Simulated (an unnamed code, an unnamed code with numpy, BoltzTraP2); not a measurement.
## MgO: polar coupling, polarons and model mobilities

Aim: how strongly do carriers in MgO couple to the lattice, and what mobility can be expected? The cell was relaxed beforehand at this level; its volume lies 0.8 % over that of the starting entry.

Calculated with the unnamed code; DFT PBEsol, scalar-relativistic, plane waves, PAW.

This is a report of a sequence of runs, with most program output left out.

**1. The starting structure**

It takes space group P6_3/mmc (No. 194, hexagonal). Conventional cell: a = 3.494 Å, b = 3.494 Å, c = 4.194 Å, α = 90.00°, β = 90.00°, γ = 120.00°. Mg has 5 O at 2.02 to 2.10 Å nearest. O has 5 Mg at 2.02 to 2.10 Å nearest. Farther neighbours and most contacts between anions are not listed.

Structure file:

```cif
data_structure
_symmetry_space_group_name_H-M 'P6_3/mmc'
_symmetry_Int_Tables_number 194
_cell_length_a 3.4940
_cell_length_b 3.4940
_cell_length_c 4.1940
_cell_angle_alpha 90.000
_cell_angle_beta 90.000
_cell_angle_gamma 120.000
_cell_volume 44.34
loop_
_atom_site_label
_atom_site_type_symbol
_atom_site_symmetry_multiplicity
_atom_site_Wyckoff_symbol
_atom_site_fract_x
_atom_site_fract_y
_atom_site_fract_z
_atom_site_occupancy
Mg1 Mg 2 c 0.66667 0.33333 0.75000 1
O1 O 2 d 0.66667 0.33333 0.25000 1
```

**2. Tight relaxation**

The runs that follow take small differences, which need a base closer to rest than an ordinary relaxation gives.

The input, input.yaml:

```yaml
crystal:
  lattice:
    - [3.4939500481, 0.0, 0.0]
    - [-1.7469750241, 3.0258495012, 0.0]
    - [0.0, 0.0, 4.1940264038]
  atoms:
    - { symbol: Mg, position: [0.6666666667, 0.3333333333, 0.75] }
    - { symbol: Mg, position: [0.3333333333, 0.6666666667, 0.25] }
    - { symbol: O, position: [0.6666666667, 0.3333333333, 0.25] }
    - { symbol: O, position: [0.3333333333, 0.6666666667, 0.75] }
kpoints:
  mp_grid: { grid: [9, 9, 6] }
hamiltonian:
  xc: pbesol
scf:
  occupations: { method: fixed }
output:
  forces: true
  stress: true
  eigenvalues: true
relax:
  adjacent_minimum: "off"
  f_tol: 0.001
  max_steps: 60
  cell: { stress_tol: 0.01 }
```

Run with:

```
$ dft run input.yaml --threads 2 --pin off --max-ram 5120MiB --backend cpu --events-out ev --progress --plain --runs-dir out
```

Elapsed: 4.3 s, on 2 threads of Arm Neoverse N1, shared host; peak memory 0.32 GiB; 8.3 s of CPU time.

Little changed from the start: no atom moved by 0.005 Å and no cell edge by 0.1 %.

Numbers from this step:

```yaml
free_energy: -4951.4822 eV
pressure: 0.003376 GPa
energy_per_atom: -1237.8706 eV
volume_per_atom: 11.08 Å³
vbm_k: 0, 0, 0
cbm_k: 0, 0, 0
gap_on_the_ground_state_mesh: 3.275 eV
direct_gap_on_the_ground_state_mesh: 3.275 eV
```

**3. Curvature at the band edges**

Central differences along 13 directions give the curvature at each extremum. Two step lengths are used, which the caption names.

input.yaml, the sections that differ from step 2:

```yaml
scf:
  occupations: { method: gaussian, width: 0.01 }
  n_extra_bands: 10
output:
  eigenvalues: true
  eigenstates:
    kpoints:
      - [0.0, 0.0, 0.0]
      - [0.004448635, -0.002224318, 0.0]
      - [0.0, 0.003852631, 0.0]
      - [0.0, 0.0, 0.00534]
      - [0.00314566, 0.001151392, 0.0]
      - [0.00314566, -0.004297052, 0.0]
      - [0.00314566, -0.00157283, 0.00377595]
      - [0.00314566, -0.00157283, -0.00377595]
      [... 151 more points cut here ...]
checkpoint:
  read: start.run
  write: ck
  compress: false
  write_wavefunctions: false
  write_every: 100000
# crystal, kpoints, hamiltonian: as in step 2
# relax: removed
```

Wall time 6.3 s (2 threads); peak memory 0.31 GiB; 12 s of CPU time.

Numbers from this step:

* free energy: -4951.4819 eV
* energy per atom: -1237.8705 eV
* gap: 3.275 eV
* least direct gap at the extrema: 3.275 eV

Principal masses from central differences at 0.008 and 0.03 1/Å; none where several bands meet, where no mass tensor could be fitted or where the gap at the point is too small for a parabola. Band extrema:

```
      band  point      k1      k2    k3  valleys in the zone  degeneracy  E - E_VBM (eV)  direct gap there (eV)  m1 (m_e)  m2 (m_e)  m3 (m_e)  DOS mass of one valley (m_e)  conductivity mass (m_e)  non-parabolicity (1/eV)
conduction      Γ       0       0     0                    1           1           3.275                  3.275     0.334     0.334     0.367                         0.345                    0.345                        -
   valence      Γ       0       0     0                    1           1               0                  3.275     0.388      2.04      2.04                          1.17                    0.843                        -
   valence      H  0.3333  0.3333  -0.5                    2           2         -0.3796                  8.358         -         -         -                             -                        -                        -
```

The refined gap is 3.275 eV, within a few meV of the value on the ground-state mesh.

**4. Deformation potentials**

Levels of different cells share no zero. Differences between bands need none; single edges are taken against the potential at the nuclei and a deep semicore band.

This step: DFT PBEsol, scalar-relativistic, plane waves, PAW (unnamed code with numpy post-processing).

This step gave:

* conduction volume potential: -1.525 eV, from the deepest semicore band
* valence volume potential: 3.45 eV, from the deepest semicore band
* longitudinal constants: 182.5, 182.5, 258.5 GPa, along x, y and z of the run's Cartesian frame, ions relaxed
* modulus for uniform scaling (Voigt): 130.5 GPa
* bulk modulus: 130.2 GPa
* volume deformation potential of the gap: -4.975 eV, dE_gap/dlnV
* pressure coefficient of the gap: 37.7 meV/GPa

Central differences at +-0.005; hydro per unit volume strain; mean over a degenerate set; potential at the nuclei: smooth potential under a Gaussian of 0.2 Å, mean over atoms; neither reference gives absolute potentials. Deformation, by row:

```csv
strain,band,point,kx (Å⁻¹),ky (Å⁻¹),kz (Å⁻¹),"dE/d(strain), from the electrostatic potential at the nuclei (eV)",the same from the deepest semicore band (eV),lowest branch less the mean (eV),highest branch less the mean (eV)
hydro,conduction,Γ,0,0,0,-3.445,-1.525,-,-
hydro,valence,Γ,0,0,0,1.531,3.45,-,-
xx,conduction,Γ,0,0,0,-3.745,-1.791,-,-
xx,valence,Γ,0,0,0,0.616,2.57,-,-
zz,conduction,Γ,0,0,0,-2.852,-0.996,-,-
zz,valence,Γ,0,0,0,3.349,5.206,-,-
```

One per cent more volume, by uniform scaling, moves the gap of 3.27 eV by -50 meV.

**5. Linear response at Γ**

The response to fields and displacements at Γ gives ε∞, the Born charges and the optical modes.

This step: DFT PBEsol, scalar-relativistic, plane waves, PAW (unnamed code).

input.yaml, the sections that differ from step 3:

```yaml
scf:
  occupations: { method: fixed }
output:
  eigenvalues: true
phonons:
  method: dfpt
  dielectric: true
  rigid_motions: translations
# crystal, kpoints, hamiltonian: as in step 3
# checkpoint: removed
```

It took 2 min on 2 threads; peak memory 0.84 GiB; 4 min of CPU time.

Numbers from this step:

| Quantity | Value |
| --- | --- |
| free energy | -4951.4822 eV |
| energy per atom | -1237.8706 eV |
| point group | 6/mmm |

ε∞:

```
3.05 0.00 0.00
0.00 3.05 0.00
0.00 0.00 3.07
```

ε₀ (ions relaxed, fixed cell):

```
6.05 0.00 0.00
0.00 6.05 0.00
0.00 0.00 9.77
```

Born charge (rows field, columns displacement) (e), principal values of the symmetric part by kind of site:

```
atom  atoms with these values    low  middle   high   mean
 Mg1                        2   1.77    1.77   2.01   1.85
  O3                        2  -2.01   -1.77  -1.77  -1.85
```

In full for Mg1:

```
1.77 0.00 0.00
0.00 1.77 0.00
0.00 0.00 2.01
```

Transverse modes. Infrared lines, with heights relative to the strongest:

| position (cm⁻¹) | label | IR intensity ((D/A)^2/amu), degenerate modes summed, relative |
| --- | --- | --- |
| 289 | E2g | 0.0 |
| 373 | A2u | 64 |
| 405 | B1g | 0.0 |
| 491 | E1u | 100 |
| 499 | E2g | 0.0 |
| 532 | B1g | 0.0 |

No LO-TO term; unit eigenvectors of the mass-weighted matrix. The modes at Γ (shares of kinetic energy by element, %):

```csv
mode,frequency (cm⁻¹),symmetry,Mg %,O %
1,0.0,-,60,40
2,0.0,-,60,40
3,0.0,-,60,40
4,288.7,E2g,74,26
5,288.7,E2g,74,26
6,373.0,A2u,40,60
7,405.1,B1g,99,1
8,491.1,E1u,40,60
9,491.1,E1u,40,60
10,499.3,E2g,26,74
11,499.3,E2g,26,74
12,532.2,B1g,1,99
```

Displacements in mode 5 (288.7 cm⁻¹), the largest set to 1:
```
Mg1 -1.00  0.00  0.00
Mg2  1.00  0.00  0.00
O3   0.74  0.00  0.00
O4  -0.74  0.00  0.00
```

Displacements in mode 6 (373.0 cm⁻¹), the largest set to 1:
```
Mg1  0.00  0.00 -0.66
Mg2  0.00  0.00 -0.66
O3   0.00  0.00  1.00
O4   0.00  0.00  1.00
```

The ions raise the dielectric constant from 3.06 to 7.29, as means over the axes. At Γ itself the modes leave out the LO-TO term; with it the longitudinal polar modes lie above their transverse partners.

**6. Models fed with these numbers**

The masses and dielectric data now enter closed formulas: Feynman's polaron for polar coupling, and, with the potentials and the stiffness, relaxation times for acoustic, polar and impurity scattering.

This step: DFT PBEsol, scalar-relativistic, plane waves, PAW (unnamed code with numpy post-processing).

Numbers from this step:

| Item | Value |
| --- | --- |
| electron hydrogenic level | 88.2 meV, effective-mass donor or acceptor, conductivity mass and static constant |
| electron bohr radius | 11.2 Å |
| Fröhlich estimate of the gap shift | -341 meV, zero-point, weak-coupling estimate |

Parabolic valleys; elastic rates added, polar scattering with in-scattering (Rode's ladder). Electrons at 300 K, model:

```
n = N_ionised (cm^-3)  mobility (cm²/Vs)  |S| (uV/K)  conductivity (S/cm)  power factor (uW/cm K²)
              1.00e15                376         910               0.0603                   0.0499
              1.00e16                360         714                0.577                    0.294
              1.00e17                295         523                 4.73                     1.29
              1.00e18                175         334                 28.1                     3.13
              1.00e19               91.6         145                  147                     3.08
              1.00e20               62.3          45                  998                     2.02
```

Parabolic valleys; elastic rates added, polar scattering with in-scattering (Rode's ladder). Holes at 300 K, model:

```csv
n = N_ionised (cm^-3),mobility (cm²/Vs),|S| (uV/K),conductivity (S/cm),power factor (uW/cm K²)
1.00e15,76.3,1066,0.0122,0.0139
1.00e16,75.1,869,0.12,0.0909
1.00e17,68.8,675,1.1,0.502
1.00e18,49.9,486,8,1.89
1.00e19,28.5,294,45.6,3.93
1.00e20,17,112,273,3.44
```

Isotropic Froehlich model, one effective LO mode; binding, v, w, mass and radius near 0 K, while the mobility takes v and w at 300 K. Polarons, by row:

```csv
carrier,Froehlich alpha,alpha hw (meV),Feynman binding energy (meV),v,w,model mass v²/w² (band masses),radius (Å),Hellwarth mobility at 300 K (cm²/Vs)
electron,1.41,120,123,3.11,2.76,1.27,24.2,101
hole,2.61,221,230,3.3,2.57,1.65,9.4,16.5
```

300 K, model. Mobility against carriers; values in cm²/Vs:

| carriers (cm^-3) | electron, mobility | hole, mobility |
| --- | --- | --- |
| 1.0e15 | 376 | 76.3 |
| 1.0e16 | 360 | 75.1 |
| 1.0e17 | 295 | 68.8 |
| 1.0e18 | 175 | 49.9 |
| 1.0e19 | 91.6 | 28.5 |
| 1.0e20 | 62.3 | 17 |

Models at n = N_ionised = 1e16 cm^-3; no intervalley or optical deformation scattering. Electron mobility against temperature; values in cm²/Vs:

| temperature (K) | Hellwarth polaron | acoustic | polar optical | impurity | total |
| --- | --- | --- | --- | --- | --- |
| 100 | 27700 | 4.0e5 | 3.0e5 | 6100 | 5660 |
| 150 | 1510 | 2.2e5 | 11500 | 9590 | 4350 |
| 200 | 377 | 1.4e5 | 2210 | 13400 | 1670 |
| 300 | 101 | 77600 | 381 | 21800 | 360 |
| 400 | 53.8 | 50400 | 147 | 31000 | 144 |
| 500 | 37.3 | 36100 | 81.3 | 40900 | 80.3 |
| 700 | 24.8 | 21800 | 41.2 | 62600 | 40.9 |

Models at n = N_ionised = 1e16 cm^-3; no intervalley or optical deformation scattering. The hole mobility by temperature; values in cm²/Vs:

```
temperature (K)  Hellwarth polaron  acoustic  polar optical  impurity  total
            100               4610      5190          65600      3670   1560
            150                250      2830           2550      5940    892
            200               62.1      1840            488      8440    337
            300               16.5      1000           84.3     14000   75.1
            400               8.84       649           32.6     20100   30.6
            500               6.18       465             18     26800   17.2
            700               4.18       281            9.1     41400   8.79
```

Formulas: α = (e²/4πε₀ħ)(1/ε∞ − 1/ε₀)√(m/2ħω) with the density-of-states mass of one valley; Feynman's variational v and w at temperature (Ōsaka), with Hellwarth's mobility on the conductivity mass; acoustic rate ∝ D² kT g(E)/C; Brooks–Herring impurities; elastic rates added at each energy, and the polar term solved with its in-scattering on Rode's ladder of energies E ± ħω; hydrogenic level 13.6 eV · m/ε₀² on the conductivity mass. The relaxation-time rows were computed again from the same inputs, since a first pass had left out the in-scattering and read low.

The models took:

| Property | Result |
| --- | --- |
| masses from | DFT PBEsol, scalar-relativistic, plane waves, PAW  |
| coupling from | DFT PBEsol, scalar-relativistic, plane waves, PAW  |
| ε∞ | 3.057  |
| ε static | 7.29  |
| LO energy | 84.67 meV, effective (Hellwarth-Biaggio B) |
| longitudinal modulus | 207.8 GPa |
| potential reference | deepest semicore band  |
| electron DOS mass | 0.345 m_e, one valley and band |
| electron conductivity mass | 0.345 m_e |
| electron valleys or bands | 1  |
| electron deformation potential | 1.53 eV (0.5 at least) |
| hole DOS mass | 1.17 m_e, one valley and band |
| hole conductivity mass | 0.843 m_e |
| hole valleys or bands | 1  |
| hole deformation potential | 3.45 eV (0.5 at least) |

**7. Results**

| Item | Value |
| --- | --- |
| electron polaron | α = 1.41, binding 123 meV, Hellwarth mobility (polar modes) 101 cm²/Vs at 300 K |
| hole polaron | α = 2.61, binding 230 meV, Hellwarth mobility (polar modes) 16.5 cm²/Vs at 300 K |
| electron mobility, model, 300 K, 1e17 cm⁻³ | 295 cm²/Vs |
| hole mobility, model, 300 K, 1e17 cm⁻³ | 68.8 cm²/Vs |
| electron hydrogenic level | 88.2 meV, effective-mass donor or acceptor, conductivity mass and static constant |
| electron bohr radius | 11.2 Å |
| Fröhlich estimate of the gap shift | -341 meV, zero-point, weak-coupling estimate |

In words: The relaxation-time mobilities include in-scattering, computed again from the inputs after a first pass without it. Both carriers couple with intermediate strength, and form large polarons of raised mass. The continuum model cannot tell whether a carrier traps itself on a few atoms, as holes do in many halides and oxides. Two models stand side by side: the polaron model dresses the carrier and counts polar modes alone, while the relaxation-time model keeps the bare mass and adds acoustic and impurity scattering, so their mobilities need not agree. Hellwarth's formula also reads low where kT is well under the phonon energy, by about 3kT/2ħω. For electrons at 300 K and 1e16 cm⁻³ the polar optical scattering limits the model's mobility. For holes at 300 K and 1e16 cm⁻³ the polar optical scattering limits the model's mobility. The masses differ strongly by direction, which one averaged mobility hides. These are closed-form models on parabolic, isotropic bands, good for trends. They leave out intervalley, optical deformation and piezoelectric scattering, so where polar coupling is weak the mobilities can be several times too high, for holes up to ten times. Semilocal functionals usually give gaps that are too small, and light masses that are too light along with them. Heavy hole masses rest on level differences of a few meV, which the changing plane-wave count disturbs at this cutoff; they can be off by a quarter.

[Launcher and loader lines and one remark on files are left out of these logs.]

[Logs are printed without paths, hosts, clocks, repeated set-up lines and the standing remarks that a program may print on its own settings, such as how far it seeks lower states.]

[Hosts, paths, dates, database ids (printed as entryN), source tags and the programs' standing remarks are cut or masked in the printed files.]
